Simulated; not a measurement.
# O_i (6-fold void) in SiO2 (P3_221), charge −2

Aim: the structure, spin and electronic states of O_i (6-fold void) in SiO2 (P3_221) with charge −2. The model is a cell of 72 host atoms with 1 O put in.

Main program and level: unnamed code; plane-wave PAW DFT, PBEsol; relaxation and single points of a defect supercell at fixed charge in a uniform background.

### 1. The structure

The cell holds 73 atoms: 24 Si and 49 O. Cell: a = 9.896 Å, b = 9.896 Å, c = 10.882 Å, α = 90.0°, β = 90.0°, γ = 120.0°. It derives from SiO2 (space group P3_221). Nearest the centre at fractional (0.463, 0.173, 0.405): O73 at 0.00 Å, O9 at 2.18 Å, Si3 at 2.18 Å, O17 at 2.19 Å, O40 at 2.19 Å, O23 at 2.19 Å, O7 at 2.37 Å, O43 at 2.63 Å. The cell carries charge −2.

Known beforehand: the electronic dielectric constant, (2.49, 2.49, 2.52), and the static one, (4.63, 4.63, 4.85), from a response run on this crystal (DFPT, PBEsol) at that run's own cell.

The cell's shortest repeat is 9.9 Å.

The total moment is held at 2 μB.

### 2. Relaxing the atoms, PBEsol

Each atom starts 0.05 Å or so off its site in a random direction. Forces are taken at one point at (¼, ¼, ¼). The cell holds 2 electrons more than the neutral one, with a uniform background that keeps it neutral on the whole. The moment is locked at 2 μB to get this spin state; other moments, where tried, are runs of their own.

File qm2_M2.relax/input.yaml:

```yaml
crystal:
  lattice:
    - [9.89647401, 0.0, 0.0]
    - [-4.94823701, 8.5705979, 0.0]
    - [0.0, 0.0, 10.88248217]
  atoms:
    - { symbol: Si, position: [0.0, 0.23513139, 0.16666667] }
    - { symbol: Si, position: [0.26486861, 0.26486861, 0.0] }
    - { symbol: Si, position: [0.23513139, 0.0, 0.33333333] }
    - { symbol: O, position: [0.07267881, 0.36643258, 0.27399048] }
    - { symbol: O, position: [0.29375378, 0.42732119, 0.44065715] }
    - { symbol: O, position: [0.13356742, 0.20624622, 0.10732382] }
    - { symbol: O, position: [0.20624622, 0.13356742, 0.39267618] }
    - { symbol: O, position: [0.42732119, 0.29375378, 0.05934285] }
    - { symbol: O, position: [0.36643258, 0.07267881, 0.22600952] }
    - { symbol: Si, position: [0.0, 0.23513139, 0.66666667] }
    - { symbol: Si, position: [0.26486861, 0.26486861, 0.5] }
    - { symbol: Si, position: [0.23513139, 0.0, 0.83333333] }
    - { symbol: O, position: [0.07267881, 0.36643258, 0.77399048] }
    - { symbol: O, position: [0.29375378, 0.42732119, 0.94065715] }
    - { symbol: O, position: [0.13356742, 0.20624622, 0.60732382] }
    - { symbol: O, position: [0.20624622, 0.13356742, 0.89267618] }
    - { symbol: O, position: [0.42732119, 0.29375378, 0.55934285] }
    - { symbol: O, position: [0.36643258, 0.07267881, 0.72600952] }
    - { symbol: Si, position: [0.0, 0.73513139, 0.16666667] }
    - { symbol: Si, position: [0.26486861, 0.76486861, 0.0] }
    - { symbol: Si, position: [0.23513139, 0.5, 0.33333333] }
    - { symbol: O, position: [0.07267881, 0.86643258, 0.27399048] }
    - { symbol: O, position: [0.29375378, 0.92732119, 0.44065715] }
    - { symbol: O, position: [0.13356742, 0.70624622, 0.10732382] }
    - { symbol: O, position: [0.20624622, 0.63356742, 0.39267618] }
    - { symbol: O, position: [0.42732119, 0.79375378, 0.05934285] }
    - { symbol: O, position: [0.36643258, 0.57267881, 0.22600952] }
    - { symbol: Si, position: [0.0, 0.73513139, 0.66666667] }
    - { symbol: Si, position: [0.26486861, 0.76486861, 0.5] }
    - { symbol: Si, position: [0.23513139, 0.5, 0.83333333] }
    - { symbol: O, position: [0.07267881, 0.86643258, 0.77399048] }
    - { symbol: O, position: [0.29375378, 0.92732119, 0.94065715] }
    - { symbol: O, position: [0.13356742, 0.70624622, 0.60732382] }
    - { symbol: O, position: [0.20624622, 0.63356742, 0.89267618] }
    - { symbol: O, position: [0.42732119, 0.79375378, 0.55934285] }
    - { symbol: O, position: [0.36643258, 0.57267881, 0.72600952] }
    - { symbol: Si, position: [0.5, 0.23513139, 0.16666667] }
    - { symbol: Si, position: [0.76486861, 0.26486861, 0.0] }
    - { symbol: Si, position: [0.73513139, 0.0, 0.33333333] }
    - { symbol: O, position: [0.57267881, 0.36643258, 0.27399048] }
    - { symbol: O, position: [0.79375378, 0.42732119, 0.44065715] }
    - { symbol: O, position: [0.63356742, 0.20624622, 0.10732382] }
    - { symbol: O, position: [0.70624622, 0.13356742, 0.39267618] }
    - { symbol: O, position: [0.92732119, 0.29375378, 0.05934285] }
    - { symbol: O, position: [0.86643258, 0.07267881, 0.22600952] }
    - { symbol: Si, position: [0.5, 0.23513139, 0.66666667] }
    - { symbol: Si, position: [0.76486861, 0.26486861, 0.5] }
    - { symbol: Si, position: [0.73513139, 0.0, 0.83333333] }
    - { symbol: O, position: [0.57267881, 0.36643258, 0.77399048] }
    - { symbol: O, position: [0.79375378, 0.42732119, 0.94065715] }
    - { symbol: O, position: [0.63356742, 0.20624622, 0.60732382] }
    - { symbol: O, position: [0.70624622, 0.13356742, 0.89267618] }
    - { symbol: O, position: [0.92732119, 0.29375378, 0.55934285] }
    - { symbol: O, position: [0.86643258, 0.07267881, 0.72600952] }
    - { symbol: Si, position: [0.5, 0.73513139, 0.16666667] }
    - { symbol: Si, position: [0.76486861, 0.76486861, 0.0] }
    - { symbol: Si, position: [0.73513139, 0.5, 0.33333333] }
    - { symbol: O, position: [0.57267881, 0.86643258, 0.27399048] }
    - { symbol: O, position: [0.79375378, 0.92732119, 0.44065715] }
    - { symbol: O, position: [0.63356742, 0.70624622, 0.10732382] }
    - { symbol: O, position: [0.70624622, 0.63356742, 0.39267618] }
    - { symbol: O, position: [0.92732119, 0.79375378, 0.05934285] }
    - { symbol: O, position: [0.86643258, 0.57267881, 0.22600952] }
    - { symbol: Si, position: [0.5, 0.73513139, 0.66666667] }
    - { symbol: Si, position: [0.76486861, 0.76486861, 0.5] }
    - { symbol: Si, position: [0.73513139, 0.5, 0.83333333] }
    - { symbol: O, position: [0.57267881, 0.86643258, 0.77399048] }
    - { symbol: O, position: [0.79375378, 0.92732119, 0.94065715] }
    - { symbol: O, position: [0.63356742, 0.70624622, 0.60732382] }
    - { symbol: O, position: [0.70624622, 0.63356742, 0.89267618] }
    - { symbol: O, position: [0.92732119, 0.79375378, 0.55934285] }
    - { symbol: O, position: [0.86643258, 0.57267881, 0.72600952] }
    - { symbol: O, position: [0.462931, 0.173328, 0.405135] }
  host:
    repeats: [2, 2, 2]
    atoms:
      - { symbol: Si, position: [0.0, 0.47026278, 0.33333333] }
      - { symbol: Si, position: [0.52973722, 0.52973722, 0.0] }
      # ... 7 more atoms of the perfect host
total_charge: -2
basis:
  ecutwfc: 420
  xc_grid: 2
hamiltonian:
  xc: pbesol
  pseudopotentials: { kind: paw, paw: { folder: soft_1 }, xc_functional: pbe }
kpoints:
  mp_grid: { grid: [1, 1, 1], shift: [0.25, 0.25, 0.25] }
magnetization:
  spin_polarized: true
  initial_magnetization: 2
  spin_locking: { lock_magnetization: hard }
scf:
  occupations: { method: fixed }
  max_iter: 100
output:
  forces: true
  charged_corrections:
    epsilon: [2.49, 2.49, 2.52]
    static_epsilon: [4.63, 4.63, 4.85]
    defect_position: [0.462931, 0.173328, 0.405135]
relax:
  f_tol: 0.02
  max_steps: 80
  random_displacement: { amplitude: 0.05, seed: 2743 }
checkpoint:
  write: "../qm2_M2.relax.run"
  compress: false
  write_wavefunctions: true
  write_every: 100000
```

Command:

```console
dft run input.yaml --threads 4 --pin off --max-ram 7536MiB --backend cpu --events-out ev --progress --plain --runs-dir out
```

Numbers of over 12 decimals in the logs are rounded to 6 here.

Output:

```text
[... repeated set-up lines and file paths are left out, and long positions are rounded to six places ...]
Engine: dft, aarch64-unknown-linux-gnu
Pseudopotentials: kind: paw
Pseudopotential: Si, paw, valence charge 4, recommended cutoff 420 eV (normal), soft_1/Si.paw
Pseudopotential: O, paw, valence charge 6, recommended cutoff 420 eV (normal), soft_1/O.paw
Functional definition: PBEsol
  exchange = pbesol_x
  correlation = pbesol_c
Crystal: 73 atoms, lattice volume = 923.038 Å³
Basis set: ecut = 420 eV, 18049 PW (Γ), exchange–correlation on 144×144×150 points (8 copies of the dense FFT grid, shifted against one another)
Bands: 270, of which v1, the nominal top of the filled ones, is band 196 counted from 1 (195 counted from 0)
Symmetry: 1 space group operations
k-points: 1
Non-local potential: Si, projectors of the file, l = 0: 2, l = 1: 2, l = 2: 1
Non-local potential: O, projectors of the file, l = 0: 2, l = 1: 2, l = 2: 1
PAW form: soft (Blöchl's): semilocal exchange-correlation on the pseudo side does not see the compensation charge
PAW frozen core: Si, regenerated for the run's functional, and the local potential with it (the file was generated under x = pbe(κ = 0.804, μ = 0.219515), c = pbe(β = 0.066725))
PAW frozen core: O, regenerated for the run's functional, and the local potential with it (the file was generated under x = pbe(κ = 0.804, μ = 0.219515), c = pbe(β = 0.066725))
PAW one-centre angular grid: Si, 110 points (default); XC on 64 Gauss nodes
PAW one-centre angular grid: O, 110 points (default); XC on 64 Gauss nodes
Initial density: superposition of atomic densities (chi_scale 0.1, normalization cell, long waves kept (reshape's long-wave potential 0.18 eV rms))
Starting moments: Σ|m| = 2 μB on 73 of 73 sites
Initial wavefunctions: pseudopotential atomic-orbital guess
Functional: x = pbesol(κ = 0.804, μ = 0.123457), c = pbesol(β = 0.046)
SCF iter   1: F=—  HF=-42484.458965 eV  |F-HF|=—  |Δ(HF+E_count)|=         —  Δρ=5.93e-2 (↑5.71e-2 ↓5.93e-2)  dr2=1.09e2  dr2_m=1.05e0  M=2.000 μB ∫|m|=2.004 μB  β_m=0.30  ethr=3.10e-3  ⟨swp⟩=5.0  Hψ=1762  notcnv=0  defer=141
preconditioner: auto → Resta (q_TF=auto, 2.365 Å⁻¹)  ε∞=3.3  [insulator: Δε(μ)=0.137 eV  Ē_g=13.972 eV  n_scr=212 (ndim 8)  ℏωp=21.0 eV  f_vac=0.007  ε∞_Penn≈3.3]
spin=Collinear: Resta preconditioning applied to the charge; magnetization (m = ρ↑ − ρ↓) channel mixes plain (no charge-response kernel on spin).
SCF iter   2: F=—  HF=-42461.014468 eV  |F-HF|=—  |Δ(HF+E_count)|=    2.34e1  Δρ=3.00e-2 (↑2.82e-2 ↓3.00e-2)  dr2=2.61e1  dr2_m=5.32e-1  M=2.000 μB ∫|m|=2.011 μB  β_m=0.43  ethr=3.10e-3  ⟨swp⟩=2.5  Hψ=955  notcnv=0  defer=143
SCF iter   3: F=—  HF=-42455.535293 eV  |F-HF|=—  |Δ(HF+E_count)|=    5.48e0  Δρ=1.26e-2 (↑1.17e-2 ↓1.26e-2)  dr2=2.44e0  dr2_m=1.04e-1  M=2.000 μB ∫|m|=2.055 μB  β_m=0.67  ethr=3.10e-3  ⟨swp⟩=2.5  Hψ=832  notcnv=0  defer=144
SCF iter   4: F=—  HF=-42455.492831 eV  |F-HF|=—  |Δ(HF+E_count)|=   4.25e-2  Δρ=1.68e-3 (↑1.68e-3 ↓1.21e-3)  dr2=7.25e-2  dr2_m=1.24e-3  M=2.000 μB ∫|m|=2.088 μB  β_m=0.68  ethr=6.22e-4  ⟨swp⟩=2.5  Hψ=828  notcnv=0  defer=144
SCF iter   5: F=—  HF=-42455.517463 eV  |F-HF|=—  |Δ(HF+E_count)|=   2.46e-2  Δρ=8.18e-4 (↑6.36e-4 ↓8.18e-4)  dr2=1.68e-2  dr2_m=3.16e-4  M=2.000 μB ∫|m|=2.089 μB  β_m=0.74  ethr=1.85e-5  ⟨swp⟩=3.5  Hψ=785  notcnv=0  defer=144
SCF iter   6: F=—  HF=-42455.529795 eV  |F-HF|=—  |Δ(HF+E_count)|=   1.23e-2  Δρ=2.78e-4 (↑2.73e-4 ↓2.78e-4)  dr2=2.32e-3  dr2_m=5.06e-5  M=2.000 μB ∫|m|=2.090 μB  β_m=0.85  ethr=4.28e-6  ⟨swp⟩=3.0  Hψ=785  notcnv=0  defer=144
SCF iter   7: F=—  HF=-42455.531646 eV  |F-HF|=—  |Δ(HF+E_count)|=   1.85e-3  Δρ=1.80e-4 (↑1.32e-4 ↓1.80e-4)  dr2=5.11e-4  dr2_m=3.68e-5  M=2.000 μB ∫|m|=2.090 μB  β_m=0.75  ethr=5.92e-7  ⟨swp⟩=3.0  Hψ=788  notcnv=0  defer=144
SCF iter   8: F=—  HF=-42455.531713 eV  |F-HF|=—  |Δ(HF+E_count)|=   6.70e-5  Δρ=8.99e-5 (↑3.40e-5 ↓8.99e-5)  dr2=4.48e-5  dr2_m=1.92e-5  M=2.000 μB ∫|m|=2.090 μB  β_m=0.88  ethr=1.30e-7  ⟨swp⟩=2.0  Hψ=782  notcnv=0  defer=144
SCF iter   9: F=—  HF=-42455.531779 eV  |F-HF|=—  |Δ(HF+E_count)|=   6.66e-5  Δρ=5.65e-5 (↑1.48e-5 ↓5.65e-5)  dr2=1.31e-5  dr2_m=7.82e-6  M=2.000 μB ∫|m|=2.090 μB  β_m=0.94  ethr=2.55e-9  ⟨swp⟩=5.5  Hψ=1634  notcnv=0
SCF iter  10: F=—  HF=-42455.531790 eV  |F-HF|=—  |Δ(HF+E_count)|=   1.08e-5  Δρ=3.60e-5 (↑2.25e-5 ↓3.60e-5)  dr2=1.48e-5  dr2_m=2.10e-6  M=2.000 μB ∫|m|=2.090 μB  β_m=0.88  ethr=2.55e-9  ⟨swp⟩=5.0  Hψ=1633  notcnv=0
SCF iter  11: F=—  HF=-42455.531789 eV  |F-HF|=—  |Δ(HF+E_count)|=   9.09e-7  Δρ=1.85e-5 (↑1.23e-5 ↓1.85e-5)  dr2=4.65e-6  dr2_m=4.64e-7  M=2.000 μB ∫|m|=2.090 μB  β_m=0.84  ethr=2.55e-9  ⟨swp⟩=2.5  Hψ=1728  notcnv=0
SCF iter  12: F=-42455.531791 eV  HF=-42455.531791 eV  |F-HF|=8.54e-8  |Δ(HF+E_count)|=   1.54e-6  Δρ=6.25e-6 (↑4.80e-6 ↓6.25e-6)  dr2=6.98e-7  dr2_m=4.93e-8  M=2.000 μB ∫|m|=2.090 μB  ethr=1.19e-9  ⟨swp⟩=4.0  Hψ=1328  notcnv=0
SCF 1 converged in 12 iterations: F = -42455.531791 eV  dr2 = 6.98e-7
  greatest PAW one-centre occupation: 0.885 electrons in one spin orbital (limit 2), on the O atom at site 72 (counted from 0), in its partial waves of l = 0
relax step   1: F+E_penalty+E_count = -42455.53179066 eV  Δ(F+E_penalty+E_count) = +0.000e0 eV  max|allowed force component| = 4.395e0 eV/Å  Δτ_max = 0.0000 Å  (12 SCF iters, dr2 threshold 1.00e-5 eV, accepted)
[... the SCF cycles and remarks between the steps are left out from here to the last step ...]
relax step   2: F+E_penalty+E_count = -42458.19948180 eV  Δ(F+E_penalty+E_count) = -2.668e0 eV  max|allowed force component| = 2.894e0 eV/Å  Δτ_max = 0.1144 Å  (8 SCF iters, dr2 threshold 1.00e-4 eV, accepted)
relax step   3: F+E_penalty+E_count = -42460.43265384 eV  Δ(F+E_penalty+E_count) = -2.233e0 eV  max|allowed force component| = 1.688e0 eV/Å  Δτ_max = 0.1964 Å  (8 SCF iters, dr2 threshold 1.00e-4 eV, accepted)
relax step   4: F+E_penalty+E_count = -42460.98240521 eV  Δ(F+E_penalty+E_count) = -5.498e-1 eV  max|allowed force component| = 5.352e-1 eV/Å  Δτ_max = 0.2000 Å  (7 SCF iters, dr2 threshold 1.00e-4 eV, accepted)
relax step   5: F+E_penalty+E_count = -42461.06228869 eV  Δ(F+E_penalty+E_count) = -7.988e-2 eV  max|allowed force component| = 9.672e-1 eV/Å  Δτ_max = 0.1582 Å  (7 SCF iters, dr2 threshold 2.88e-5 eV, accepted)
relax step   6: F+E_penalty+E_count = -42461.11062768 eV  Δ(F+E_penalty+E_count) = -4.834e-2 eV  max|allowed force component| = 2.422e-1 eV/Å  Δτ_max = 0.0678 Å  (5 SCF iters, dr2 threshold 9.41e-5 eV, accepted)
[...]
relax step  19: F+E_penalty+E_count = -42461.70715106 eV  Δ(F+E_penalty+E_count) = -2.430e-2 eV  max|allowed force component| = 5.550e-1 eV/Å  Δτ_max = 0.0938 Å  (6 SCF iters, dr2 threshold 1.00e-4 eV, accepted)
relax step  20: F+E_penalty+E_count = -42461.75868311 eV  Δ(F+E_penalty+E_count) = -5.153e-2 eV  max|allowed force component| = 1.763e-1 eV/Å  Δτ_max = 0.0770 Å  (7 SCF iters, dr2 threshold 1.00e-4 eV, accepted)
relax step  21: F+E_penalty+E_count = -42461.76471642 eV  Δ(F+E_penalty+E_count) = -6.033e-3 eV  max|allowed force component| = 1.358e-1 eV/Å  Δτ_max = 0.0344 Å  (8 SCF iters, dr2 threshold 3.13e-6 eV, accepted)
relax step  22: F+E_penalty+E_count = -42461.76745946 eV  Δ(F+E_penalty+E_count) = -2.743e-3 eV  max|allowed force component| = 4.266e-2 eV/Å  Δτ_max = 0.0331 Å  (7 SCF iters, dr2 threshold 1.86e-6 eV, accepted)
relax step  23: F+E_penalty+E_count = -42461.76770011 eV  Δ(F+E_penalty+E_count) = -2.406e-4 eV  max|allowed force component| = 4.554e-2 eV/Å  Δτ_max = 0.0094 Å  (7 SCF iters, accepted)
SCF iter   1: F=—  HF=-42461.769012 eV  |F-HF|=—  |Δ(HF+E_count)|=         —  Δρ=2.47e-4 (↑1.90e-4 ↓2.47e-4)  dr2=7.36e-4  dr2_m=1.17e-4  M=2.000 μB ∫|m|=2.081 μB  β_m=0.30  ethr=1.80e-6  ⟨swp⟩=5.0  Hψ=1071  notcnv=0  defer=144
SCF iter   2: F=—  HF=-42461.768932 eV  |F-HF|=—  |Δ(HF+E_count)|=   8.06e-5  Δρ=1.77e-4 (↑1.39e-4 ↓1.77e-4)  dr2=4.02e-4  dr2_m=6.11e-5  M=2.000 μB ∫|m|=2.081 μB  β_m=0.65  ethr=1.88e-7  ⟨swp⟩=2.0  Hψ=823  notcnv=0  defer=143
SCF iter   3: F=—  HF=-42461.768891 eV  |F-HF|=—  |Δ(HF+E_count)|=   4.06e-5  Δρ=7.28e-5 (↑4.69e-5 ↓7.28e-5)  dr2=1.03e-4  dr2_m=3.62e-6  M=2.000 μB ∫|m|=2.081 μB  β_m=0.51  ethr=1.03e-7  ⟨swp⟩=2.0  Hψ=785  notcnv=0  defer=138
SCF iter   4: F=—  HF=-42461.768876 eV  |F-HF|=—  |Δ(HF+E_count)|=   1.48e-5  Δρ=1.91e-5 (↑1.84e-5 ↓1.91e-5)  dr2=6.73e-6  dr2_m=9.01e-8  M=2.000 μB ∫|m|=2.081 μB  β_m=0.74  ethr=2.62e-8  ⟨swp⟩=2.5  Hψ=704  notcnv=0  defer=138
SCF iter   5: F=—  HF=-42461.767861 eV  |F-HF|=—  |Δ(HF+E_count)|=   1.02e-3  Δρ=1.24e-5 (↑9.43e-6 ↓1.24e-5)  dr2=3.17e-6  dr2_m=1.04e-7  M=2.000 μB ∫|m|=2.081 μB  β_m=0.65  ethr=1.72e-9  ⟨swp⟩=2.0  Hψ=785  notcnv=0  defer=138
SCF iter   6: F=—  HF=-42461.767861 eV  |F-HF|=—  |Δ(HF+E_count)|=   4.38e-7  Δρ=2.61e-6 (↑2.48e-6 ↓2.61e-6)  dr2=2.16e-7  dr2_m=4.94e-9  M=2.000 μB ∫|m|=2.081 μB  β_m=0.67  ethr=8.08e-10  ⟨swp⟩=2.0  Hψ=708  notcnv=0  defer=138
SCF iter   7: F=-42461.767861 eV  HF=-42461.767861 eV  |F-HF|=1.25e-8  |Δ(HF+E_count)|=   6.08e-9  Δρ=8.33e-7 (↑7.36e-7 ↓8.33e-7)  dr2=1.71e-8  dr2_m=6.56e-10  M=2.000 μB ∫|m|=2.081 μB  ethr=2.55e-11  ⟨swp⟩=4.0  Hψ=1534  notcnv=0
SCF 24 converged in 7 iterations: F = -42461.767861 eV  dr2 = 1.71e-8
relax step  24: F+E_penalty+E_count = -42461.76786054 eV  Δ(F+E_penalty+E_count) = -1.604e-4 eV  max|allowed force component| = 8.420e-3 eV/Å  Δτ_max = 0.0054 Å  (7 SCF iters, accepted)
NSCF: frozen V_eff on 1 k-points
the band table was solved once a step of the walk had ended and its energy, with any forces and stress, was formed, with the checks that follow a solve (2893 applications of the Hamiltonian). They found nothing against the state; [...]
SCF converged after 7 iterations
Stability checked in part: among states of this total moment the steps that led to this state did not find it unstable. No probe was made; neither looks for a lower state of another moment (fixed_total_moment; see scf.lower_state_search)
Magnetization: 2.0000 μB (197.0000 up, 195.0000 down)
Absolute magnetization: 2.0816 μB (∫|ρ↑−ρ↓|, with the PAW one-centre terms)
Spin contamination: 0.0032 ħ² per cell (⟨S²⟩ above its minimum at these occupations)
Per-site moments (μB) at R_I (Å): [(0.00172569, 0.663801), (0.00117074, 0.664415), (-0.00112441, 0.683424), [... 70 left out ...]
Free energy (F): -42461.767861 eV
Harris-Foulkes:  -42461.767861 eV  (|F-HF|=1.25e-8)
Internal energy: -42461.767861 eV  (E = F + TS)
E sigma→0 (E₀):  -42461.767861 eV
Fermi energy:    6.784903 (↑ 8.794380, ↓ 2.995123) eV
--- Per-component energies (eV) ---
  E_band       = -1695.297703
  E_kinetic    = 9486.580133
  E_local      = -23747.165112  (includes V_loc(G=0)·N_el)
  E_nonlocal   = 3114.944091
  E_hartree    = 8663.333745
  E_xc         = -4848.872834
  E_vxc        = -5648.318741  (∫ρ·V_xc dr)
  E_paw        = -19690.829580  (= ΣΔE_a)
  E_vpaw       = -2228.045945  (= ΣTr[D̂ρ^β])
  E_aug_tail   = 0.040679  (compensation charges beyond the density's cutoff)
  E_ewald      = -15442.285547
  E_core_change = 2.486565  (= ΣΔE_core)
  E_smearing   = -0.000000  (= −TS)
  E_closure    = 0.000000  (closes the sum)
  E_deformation_potential = -23.548959  (in the stress; not in F)
  Σ components = -42461.767861   (vs F -42461.767861, Δ=0.00e0)
--- Forces (eV/Å), atoms counted from 1 ---
  atom   1  Si    -0.00214609    -0.00177642     0.00298142
  atom   2  Si     0.00333014    -0.00691458     0.00229233
  atom   3  Si     0.00386505     0.00335608    -0.00506317
  [... 3 atoms left out ...]
  atom   7  O      0.00041211    -0.00133094     0.00131842
  [... 1 atom left out ...]
  atom   9  O     -0.00723358    -0.00157118    -0.00560128
  [... 7 atoms left out ...]
  atom  17  O     -0.00060689    -0.00014415    -0.00043946
  [... 5 atoms left out ...]
  atom  23  O     -0.00001993    -0.00183486    -0.00025594
  [... 13 atoms left out ...]
  atom  37  Si     0.00312699    -0.00842064     0.00515191
  [... 2 atoms left out ...]
  atom  40  O     -0.00083141     0.00264978     0.00125618
  [... 2 atoms left out ...]
  atom  43  O      0.00262547    -0.00009334     0.00147018
  [... 7 atoms left out ...]
  atom  51  O     -0.00009765     0.00070812     0.00051192
  [... 21 atoms left out ...]
  atom  73  O     -0.00427771     0.00302140     0.00102630
  max |Σ_I F_I| component: 4.01e-5 eV/Å
--- Charged-cell corrections in eV (Makov–Payne, q = -2.000 e, ε = [4.630, 4.630, 4.850]) ---
  F (periodic)     = -42461.767861  (uncorrected; the corrections below are reported, never added to it)
  E_corr1          = +1.786605  (monopole, q²α_M/2ε̄L, of the cell on which ε is isotropic)
  F Makov-Payne    = -42459.981255  (F + E_corr1; no measured alignment; for a localised charge, not one spread in a band: unchecked)
  no potential alignment in this run, which stands beside a crystal: run the host's input off dft write-host-input, and read the two finished runs by dft place-levels (neither reads a slab, a wire or a sheet, whose cell leaves a vacuum)
--- Band table (eV) ---
  k-point 0 ↑: bands = ["-16.7936", "-16.6596", "-16.6412", "-16.5590", [... 262 left out ...] "14.0978", "14.1416", "14.1775", "14.2061"]
  k-point 0 ↓: bands = ["-16.7632", "-16.6440", "-16.5798", "-16.5408", [... 262 left out ...] "14.1509", "14.1942", "14.2339", "14.2544"]
--- Relaxed structure (24 steps of the walk, 23 accepted, 0 SCFs on fresh bases) ---
  F+E_penalty+E_count = -42461.76786054 eV   max|allowed force component| = 8.420e-3 eV/Å
  atoms:
    - { symbol: Si, position: [0.002717, 0.244273, 0.167707] }
    - { symbol: Si, position: [0.279241, 0.277103, -0.000133] }
    - { symbol: Si, position: [0.246957, 0.004179, 0.331261] }
    [... 3 atoms left out ...]
    - { symbol: O, position: [0.208166, 0.134451, 0.392249] }
    [... 1 atom left out ...]
    - { symbol: O, position: [0.283142, 0.085087, 0.177487] }
    [... 7 atoms left out ...]
    - { symbol: O, position: [0.426769, 0.296735, 0.561063] }
    [... 5 atoms left out ...]
    - { symbol: O, position: [0.269241, 0.925157, 0.461903] }
    [... 13 atoms left out ...]
    - { symbol: Si, position: [0.477724, 0.218690, 0.172706] }
    [... 2 atoms left out ...]
    - { symbol: O, position: [0.562234, 0.366964, 0.270818] }
    [... 2 atoms left out ...]
    - { symbol: O, position: [0.717219, 0.131511, 0.398018] }
    [... 7 atoms left out ...]
    - { symbol: O, position: [0.633344, 0.207628, 0.607470] }
    [... 21 atoms left out ...]
    - { symbol: O, position: [0.436142, 0.069862, 0.289238] }
```

Run time: 11 min. Hardware: 4 threads of Arm Neoverse V1, shared host; peak memory 2.7 GiB.

(Part 1 of 2 ends here.)

[Logs are printed without paths, hosts, clocks, repeated set-up lines and the standing remarks that a program may print on its own settings, such as how far it seeks lower states.]

[Hosts, paths, dates, database ids (printed as entryN), source tags and the programs' standing remarks are cut or masked in the printed files.]

[A defect's name tells the site on which it was built; relaxed atoms can leave that site.]

[For some hosts the program warned that the k-mesh of the response run may be too coarse for force constants and the static dielectric constant; such warnings are not shown here.]
